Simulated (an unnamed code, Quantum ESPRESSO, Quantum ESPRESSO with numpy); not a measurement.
# Quantum ESPRESSO and the unnamed code on the carriers of KBr, part 3 of 4

Wanted: the same band-edge quantities of KBr from two programs at one cell.

Quantum ESPRESSO 7.5 and the unnamed code; DFT LDA, scalar-relativistic, plane waves, PseudoDojo norm-conserving pseudopotentials.

So far. Step 4 (Effective masses, Quantum ESPRESSO): The refined gap is 4.034 eV, within a few meV of the value on the ground-state mesh. Step 5 (Transport from the interpolated bands, Quantum ESPRESSO): The thermal density-of-states mass of electrons, 0.30 mₑ, agrees with 0.30 mₑ from the curvature and the valley count.

### Step 6. Deformation potentials, Quantum ESPRESSO

Levels of different cells share no zero. Differences between bands need none; single edges are taken against the potential at the nuclei and a deep semicore band.

This step gave:

| Item | Value |
| --- | --- |
| bulk modulus | 24.6 GPa |
| conduction volume potential | -3.208 eV, from the deepest semicore band |
| valence volume potential | 0.772 eV, from the deepest semicore band |
| C11 | 54.4 GPa |
| C12 | 9.5 GPa |
| C44 | 8.9 GPa |
| effective acoustic potentials | 3.21 eV, electrons, as the scattering model takes them: the volume part, with a shear part where a uniaxial potential or b and d were obtained; below cubic symmetry the r.m.s. over the strain directions that were run, each counted once |
| volume deformation potential of the gap | -3.979 eV, dE_gap/dlnV |
| pressure coefficient of the gap | 162 meV/GPa |

Central differences at +-0.01; hydro per unit volume strain; trig: xy = yz = xz; mean over a degenerate set; potential at the nuclei: smooth potential under a Gaussian of 0.2 Å, mean over atoms; neither reference gives absolute potentials. Deformation, by row:

```
strain        band  point  kx (Å⁻¹)  ky (Å⁻¹)  kz (Å⁻¹)  dE/d(strain), from the electrostatic potential at the nuclei (eV)  the same from the deepest semicore band (eV)  lowest branch less the mean (eV)  highest branch less the mean (eV)
 hydro  conduction      Γ         0         0         0                                                             -3.931                                        -3.208                                 -                                  -
 hydro     valence      M         0    -0.821    -0.821                                                              0.048                                         0.772                                 -                                  -
    zz  conduction      Γ         0         0         0                                                             -3.924                                        -3.199                                 -                                  -
    zz     valence      M         0    -0.821    -0.821                                                              1.952                                         2.678                                 -                                  -
    zz     valence      M    -0.821    -0.821         0                                                             -3.768                                        -3.042                                 -                                  -
  trig  conduction      Γ         0         0         0                                                              0.025                                         0.023                                 -                                  -
  trig     valence      M         0    -0.821    -0.821                                                             -0.001                                        -0.003                                 -                                  -
```

One per cent more volume, by uniform scaling, moves the gap of 4.03 eV by -40 meV.

### Step 7. Zone-centre phonons and dielectric response, Quantum ESPRESSO

The response to fields and displacements at Γ gives ε∞, the Born charges and the optical modes.

This step: DFT LDA, scalar-relativistic, plane waves, PseudoDojo norm-conserving pseudopotentials (Quantum ESPRESSO 7.5).

File ph.in:

```
phonons
&INPUTPH
  prefix = 'x'
  outdir = './tmp'
  fildyn = 'g.dyn'
  tr2_ph = 1.0d-16
  epsil  = .true.
/
0.000000000 0.000000000 0.000000000
```

File scf.in:

```
&CONTROL
  calculation = 'scf'
  prefix      = 'x'
  outdir      = './tmp'
  pseudo_dir  = './pseudo'
  tprnfor     = .true.
  tstress     = .true.
/
&SYSTEM
  ibrav       = 0
  nat         = 2
  ntyp        = 2
  ecutwfc     = 72.0
  occupations = 'fixed'
  nbnd        = 10
/
&ELECTRONS
  conv_thr         = 1.0d-12
  mixing_beta      = 0.7
  electron_maxstep = 100
/
ATOMIC_SPECIES
 K      39.0983  K.upf
 Br     79.9040  Br.upf
CELL_PARAMETERS angstrom
     3.827325953    0.000000000    0.000000000
     0.000000000    3.827325953    0.000000000
     0.000000000    0.000000000    3.827325953
ATOMIC_POSITIONS crystal
 K      0.000000000   0.000000000   0.000000000
 Br     0.500000000   0.500000000   0.500000000
K_POINTS automatic
 6 6 6 0 0 0
```

On the command line:

```sh
> OMP_NUM_THREADS=1 mpirun -n 4 ph.x -nk 4 -in ph.in > ph.out
```

The log of the run:

```text
[banner, memory and clock lines left out]
Program PHONON v.7.5

     ./tmp/x.save/

     IMPORTANT: XC functional enforced from input :
     Exchange-correlation= PW
                           (   1   4   0   0   0   0   0)
     Any further DFT definition will be discarded
     Please, verify this is what you really want

     G-vector sticks info

     Reading collected, re-writing distributed wavefunctions in ./tmp/

     Number and degeneracy of irreps per q-point
       N         xq(1)         xq(2)         xq(3)   N irreps
       1   0.000000000   0.000000000   0.000000000       2
        3   3

     Calculation of q =    0.0000000   0.0000000   0.0000000

     phonons

     bravais-lattice index     =            0
     lattice parameter (alat)  =       7.2326  a.u.
     unit-cell volume          =     378.3406 (a.u.)^3
     number of atoms/cell      =            2
     number of atomic types    =            2
     kinetic-energy cut-off    =      72.0000  Ry
     charge density cut-off    =     288.0000  Ry
     convergence threshold     =      1.0E-16
     beta                      =       0.7000
     number of iterations used =            4
     Exchange-correlation= PW
                           (   1   4   0   0   0   0   0)

     celldm(1)=    7.23260  celldm(2)=    0.00000  celldm(3)=    0.00000
     celldm(4)=    0.00000  celldm(5)=    0.00000  celldm(6)=    0.00000

     crystal axes: (cart. coord. in units of alat)
               a(1) = (  1.0000  0.0000  0.0000 )
               a(2) = (  0.0000  1.0000  0.0000 )
               a(3) = (  0.0000  0.0000  1.0000 )

     reciprocal axes: (cart. coord. in units 2 pi/alat)
               b(1) = (  1.0000  0.0000  0.0000 )
               b(2) = (  0.0000  1.0000  0.0000 )
               b(3) = (  0.0000  0.0000  1.0000 )

     Atoms inside the unit cell:

     Cartesian axes

     site n.  atom      mass           positions (alat units)
        1  K      39.0983   tau(    1) = (    0.00000    0.00000    0.00000  )
        2  Br     79.9040   tau(    2) = (    0.50000    0.50000    0.50000  )

     Computing dynamical matrix for
                    q = (   0.0000000   0.0000000   0.0000000 )

     49 Sym.Ops. (with q -> -q+G )

     G cutoff =  381.6114  (  31343 G-vectors)     FFT grid: ( 40, 40, 40)
     number of k points=    20
                       cart. coord. in units 2pi/alat
        k(    1) = (   0.0000000   0.0000000   0.0000000), wk =   0.0092593
        k(    2) = (   0.0000000   0.0000000   0.1666667), wk =   0.0555556
        k(    3) = (   0.0000000   0.0000000   0.3333333), wk =   0.0555556
        k(    4) = (   0.0000000   0.0000000  -0.5000000), wk =   0.0277778
        k(    5) = (   0.0000000   0.1666667   0.1666667), wk =   0.1111111
        k(    6) = (   0.0000000   0.1666667   0.3333333), wk =   0.2222222
        k(    7) = (   0.0000000   0.1666667  -0.5000000), wk =   0.1111111
        k(    8) = (   0.0000000   0.3333333   0.3333333), wk =   0.1111111
        k(    9) = (   0.0000000   0.3333333  -0.5000000), wk =   0.1111111
        k(   10) = (   0.0000000  -0.5000000  -0.5000000), wk =   0.0277778
        k(   11) = (   0.1666667   0.1666667   0.1666667), wk =   0.0740741
        k(   12) = (   0.1666667   0.1666667   0.3333333), wk =   0.2222222
        k(   13) = (   0.1666667   0.1666667  -0.5000000), wk =   0.1111111
        k(   14) = (   0.1666667   0.3333333   0.3333333), wk =   0.2222222
        k(   15) = (   0.1666667   0.3333333  -0.5000000), wk =   0.2222222
        k(   16) = (   0.1666667  -0.5000000  -0.5000000), wk =   0.0555556
        k(   17) = (   0.3333333   0.3333333   0.3333333), wk =   0.0740741
        k(   18) = (   0.3333333   0.3333333  -0.5000000), wk =   0.1111111
        k(   19) = (   0.3333333  -0.5000000  -0.5000000), wk =   0.0555556
        k(   20) = (  -0.5000000  -0.5000000  -0.5000000), wk =   0.0092593

     PseudoPot. # 1 for K  read from file:
     ./pseudo/K.upf
     Pseudo is Norm-conserving + core correction, Zval =  9.0
     Using radial grid of 2170 points,  6 beta functions with:
                l(1) =   0
                l(2) =   0
                l(3) =   1
                l(4) =   1
                l(5) =   2
                l(6) =   2

     PseudoPot. # 2 for Br read from file:
     ./pseudo/Br.upf
     Pseudo is Norm-conserving + core correction, Zval =  7.0
     Using radial grid of 1084 points,  6 beta functions with:
                l(1) =   0
                l(2) =   0
                l(3) =   1
                l(4) =   1
                l(5) =   2
                l(6) =   2

     Mode symmetry, O_h (m-3m)  point group:

     Electric field:
     Dielectric constant
     Born effective charges as d Force / d E

     Atomic displacements:
     There are    2 irreducible representations

     Representation     1      3 modes -  To be done

     Representation     2      3 modes -  To be done

     Alpha used in Ewald sum =   2.8000

     Electric Fields Calculation

      thresh= 1.000E-02 alpha_mix =  0.700 |ddv_scf|^2 =  1.797E-07

      thresh= 4.239E-05 alpha_mix =  0.700 |ddv_scf|^2 =  1.580E-08

      thresh= 1.257E-05 alpha_mix =  0.700 |ddv_scf|^2 =  1.036E-10

      thresh= 1.018E-06 alpha_mix =  0.700 |ddv_scf|^2 =  1.457E-11

      thresh= 3.816E-07 alpha_mix =  0.700 |ddv_scf|^2 =  2.950E-13

      thresh= 5.431E-08 alpha_mix =  0.700 |ddv_scf|^2 =  1.310E-15

      thresh= 3.619E-09 alpha_mix =  0.700 |ddv_scf|^2 =  7.923E-17

     End of electric fields calculation

          Dielectric constant in cartesian axis

          (       3.152466287       0.000000000       0.000000000 )
          (       0.000000000       3.152466287       0.000000000 )
          (       0.000000000       0.000000000       3.152466287 )

          Effective charges (d Force / dE) in cartesian axis without acoustic sum rule applied (asr)

           atom    1  K     Mean Z*:        1.19440
      Ex  (        1.19440        0.00000        0.00000 )
      Ey  (        0.00000        1.19440        0.00000 )
      Ez  (        0.00000        0.00000        1.19440 )
           atom    2  Br    Mean Z*:       -1.20385
      Ex  (       -1.20385        0.00000        0.00000 )
      Ey  (        0.00000       -1.20385        0.00000 )
      Ez  (        0.00000        0.00000       -1.20385 )

          Effective charges Sum: Mean:       -0.00946
             -0.00946        0.00000        0.00000
              0.00000       -0.00946        0.00000
              0.00000        0.00000       -0.00946

          Effective charges (d Force / dE) in cartesian axis with asr applied:
           atom    1  K     Mean Z*:        1.19912
      E*x (        1.19912        0.00000        0.00000 )
      E*y (        0.00000        1.19912        0.00000 )
      E*z (        0.00000        0.00000        1.19912 )
           atom    2  Br    Mean Z*:       -1.19912
      E*x (       -1.19912        0.00000        0.00000 )
      E*y (        0.00000       -1.19912        0.00000 )
      E*z (        0.00000        0.00000       -1.19912 )

     Representation #   1 modes #   1   2   3

     Self-consistent Calculation

      thresh= 1.000E-02 alpha_mix =  0.700 |ddv_scf|^2 =  2.109E-07

      thresh= 4.593E-05 alpha_mix =  0.700 |ddv_scf|^2 =  2.624E-08

      thresh= 1.620E-05 alpha_mix =  0.700 |ddv_scf|^2 =  3.445E-10

      thresh= 1.856E-06 alpha_mix =  0.700 |ddv_scf|^2 =  2.036E-11

      thresh= 4.512E-07 alpha_mix =  0.700 |ddv_scf|^2 =  5.121E-13

      thresh= 7.156E-08 alpha_mix =  0.700 |ddv_scf|^2 =  6.116E-16

      thresh= 2.473E-09 alpha_mix =  0.700 |ddv_scf|^2 =  3.945E-17

     End of self-consistent calculation

     Convergence has been achieved

     Representation #   2 modes #   4   5   6

     Self-consistent Calculation

      thresh= 1.000E-02 alpha_mix =  0.700 |ddv_scf|^2 =  8.344E-07

      thresh= 9.135E-05 alpha_mix =  0.700 |ddv_scf|^2 =  1.583E-07

      thresh= 3.979E-05 alpha_mix =  0.700 |ddv_scf|^2 =  9.884E-10

      thresh= 3.144E-06 alpha_mix =  0.700 |ddv_scf|^2 =  2.633E-11

      thresh= 5.132E-07 alpha_mix =  0.700 |ddv_scf|^2 =  6.786E-13

      thresh= 8.238E-08 alpha_mix =  0.700 |ddv_scf|^2 =  1.746E-15

      thresh= 4.179E-09 alpha_mix =  0.700 |ddv_scf|^2 =  5.593E-17

     End of self-consistent calculation

     Convergence has been achieved

     Number of q in the star =    1
     List of q in the star:
          1   0.000000000   0.000000000   0.000000000

          Dielectric constant in cartesian axis

          (       3.152466287       0.000000000       0.000000000 )
          (       0.000000000       3.152466287       0.000000000 )
          (       0.000000000       0.000000000       3.152466287 )

          Effective charges (d Force / dE) in cartesian axis without acoustic sum rule applied (asr)

           atom    1  K     Mean Z*:        1.19440
      Ex  (        1.19440        0.00000        0.00000 )
      Ey  (        0.00000        1.19440        0.00000 )
      Ez  (        0.00000        0.00000        1.19440 )
           atom    2  Br    Mean Z*:       -1.20385
      Ex  (       -1.20385        0.00000        0.00000 )
      Ey  (        0.00000       -1.20385        0.00000 )
      Ez  (        0.00000        0.00000       -1.20385 )

          Effective charges Sum: Mean:       -0.00946
             -0.00946        0.00000        0.00000
              0.00000       -0.00946        0.00000
              0.00000        0.00000       -0.00946

          Effective charges (d Force / dE) in cartesian axis with asr applied:
           atom    1  K     Mean Z*:        1.19912
      E*x (        1.19912        0.00000        0.00000 )
      E*y (        0.00000        1.19912        0.00000 )
      E*z (        0.00000        0.00000        1.19912 )
           atom    2  Br    Mean Z*:       -1.19912
      E*x (       -1.19912        0.00000        0.00000 )
      E*y (        0.00000       -1.19912        0.00000 )
      E*z (        0.00000        0.00000       -1.19912 )

     Diagonalizing the dynamical matrix

     q = (    0.000000000   0.000000000   0.000000000 )

 **************************************************************************
     freq (    1) =       0.140616 [THz] =       4.690443 [cm-1]
     freq (    2) =       0.140616 [THz] =       4.690443 [cm-1]
     freq (    3) =       0.140616 [THz] =       4.690443 [cm-1]
     freq (    4) =       3.176038 [THz] =     105.941212 [cm-1]
     freq (    5) =       3.176038 [THz] =     105.941212 [cm-1]
     freq (    6) =       3.176038 [THz] =     105.941212 [cm-1]
 **************************************************************************

     Mode symmetry, O_h (m-3m)  point group:

     freq (   1-   3) =          4.7  [cm-1]   --> T_1u G_15  G_4- I
     freq (   4-   6) =        105.9  [cm-1]   --> T_1u G_15  G_4- I
```

Numbers from this step:

- Γ frequencies: 4.69, 4.69, 4.69, 105.9, 105.9, 105.9 cm⁻¹ (negative: imaginary), no sum rule, no LO-TO term
- Γ symmetry: T_1u G_15 G_4- I, T_1u G_15 G_4- I, T_1u G_15 G_4- I, T_1u G_15 G_4- I, T_1u G_15 G_4- I, T_1u G_15 G_4- I

ε∞:

```
3.15 0.00 0.00
0.00 3.15 0.00
0.00 0.00 3.15
```

Born charge (rows field, columns displacement), before the sum rule (e), principal values of the symmetric part by kind of site:

```
atom  atoms with these values    low  middle   high   mean
  K1                        1   1.19    1.19   1.19   1.19
 Br2                        1  -1.20   -1.20  -1.20  -1.20
```

In full for Br2:

```
-1.20  0.00  0.00
 0.00 -1.20  0.00
 0.00  0.00 -1.20
```

Normalised displacements of the dynamical-matrix file; no sum rule. Modes at Γ, with each element's share of the kinetic energy:

```
mode  frequency (cm⁻¹)          symmetry  K %  Br %
   1               4.7  T_1u G_15 G_4- I   33    67
   2               4.7  T_1u G_15 G_4- I   33    67
   3               4.7  T_1u G_15 G_4- I   33    67
   4             105.9  T_1u G_15 G_4- I   67    33
   5             105.9  T_1u G_15 G_4- I   67    33
   6             105.9  T_1u G_15 G_4- I   67    33
```

Displacements in mode 4 (105.9 cm⁻¹), the largest set to 1:
```
K1   0.63  1.00  0.00
Br2 -0.31 -0.49  0.00
```

The ε∞ is isotropic, 3.15. Mean Born charge (rows field, columns displacement), before the sum rule: K1 1.19, Br2 -1.20 e.

### Step 8. Modes, infrared intensities and the static constant, Quantum ESPRESSO

The dynamical matrix is diagonalised with the sum rule, and the modes' dipoles give the ionic part of the static constant.

File dynmat.in:

```
&INPUT
  fildyn = 'g.dyn'
  asr    = 'simple'
  fileig = 'dynmat.eig'
  lperm  = .true.
/
```

On the command line:

```sh
> dynmat.x -in dynmat.in > dynmat.out
```

The log of the run:

```text
[banner, memory and clock lines left out]
Program DYNMAT v.7.5

     Reading Dynamical Matrix from file g.dyn
     ...Force constants read
     ...epsilon and Z* read
     A direction for q was not specified:TO-LO splitting will be absent

     Polarizability (A^3 units)
     multiply by 0.582245 for Clausius-Mossotti correction
         9.603131    0.000000    0.000000
         0.000000    9.603131    0.000000
         0.000000    0.000000    9.603131

     IR activities are in (D/A)^2/amu units

# mode   [cm-1]    [THz]      IR
    1     -0.00   -0.0000    0.0000
    2     -0.00   -0.0000    0.0000
    3      0.00    0.0000    0.0000
    4    105.82    3.1724    1.2636
    5    105.82    3.1724    1.2636
    6    105.82    3.1724    1.2636

Electronic dielectric permittivity tensor (relative, adimensional)
         3.152466    0.000000    0.000000
         0.000000    3.152466    0.000000
         0.000000    0.000000    3.152466

 ... with zone-center polar mode contributions
         7.445501   -0.000000   -0.000000
        -0.000000    7.445501   -0.000000
        -0.000000   -0.000000    7.445501
```

Numbers from this step:

```yaml
frequencies: 0, 0, 0, 105.8, 105.8, 105.8 cm⁻¹
```

Unit eigenvectors of the mass-weighted matrix after the sum rule; no LO-TO term. The modes at Γ (shares of kinetic energy by element, %):

```
mode  frequency (cm⁻¹)          symmetry  K %  Br %
   1               0.0  T_1u G_15 G_4- I   33    67
   2               0.0  T_1u G_15 G_4- I   33    67
   3               0.0  T_1u G_15 G_4- I   33    67
   4             105.8  T_1u G_15 G_4- I   67    33
   5             105.8  T_1u G_15 G_4- I   67    33
   6             105.8  T_1u G_15 G_4- I   67    33
```

Each mode apart, no LO-TO term. Lines of the infrared spectrum (strongest = 100):

```
position (cm⁻¹)  lines merged             label  IR intensity, relative
            106             3  T_1u G_15 G_4- I                     100
```

ε₀ (ions relaxed, fixed cell):

```
7.45 0.00 0.00
0.00 7.45 0.00
0.00 0.00 7.45
```

The highest mode in this list at Γ, 105.8 cm⁻¹, has its largest share on K (67 % of the kinetic energy). The strongest infrared line lies at 106 cm⁻¹ (T_1u G_15 G_4- I).

(Part 3 of 4 ends here.)

[Launcher and loader lines and one remark on files are left out of these logs.]

[Logs are printed without paths, hosts, clocks, repeated set-up lines and the standing remarks that a program may print on its own settings, such as how far it seeks lower states.]

[Hosts, paths, dates, database ids (printed as entryN), source tags and the programs' standing remarks are cut or masked in the printed files.]
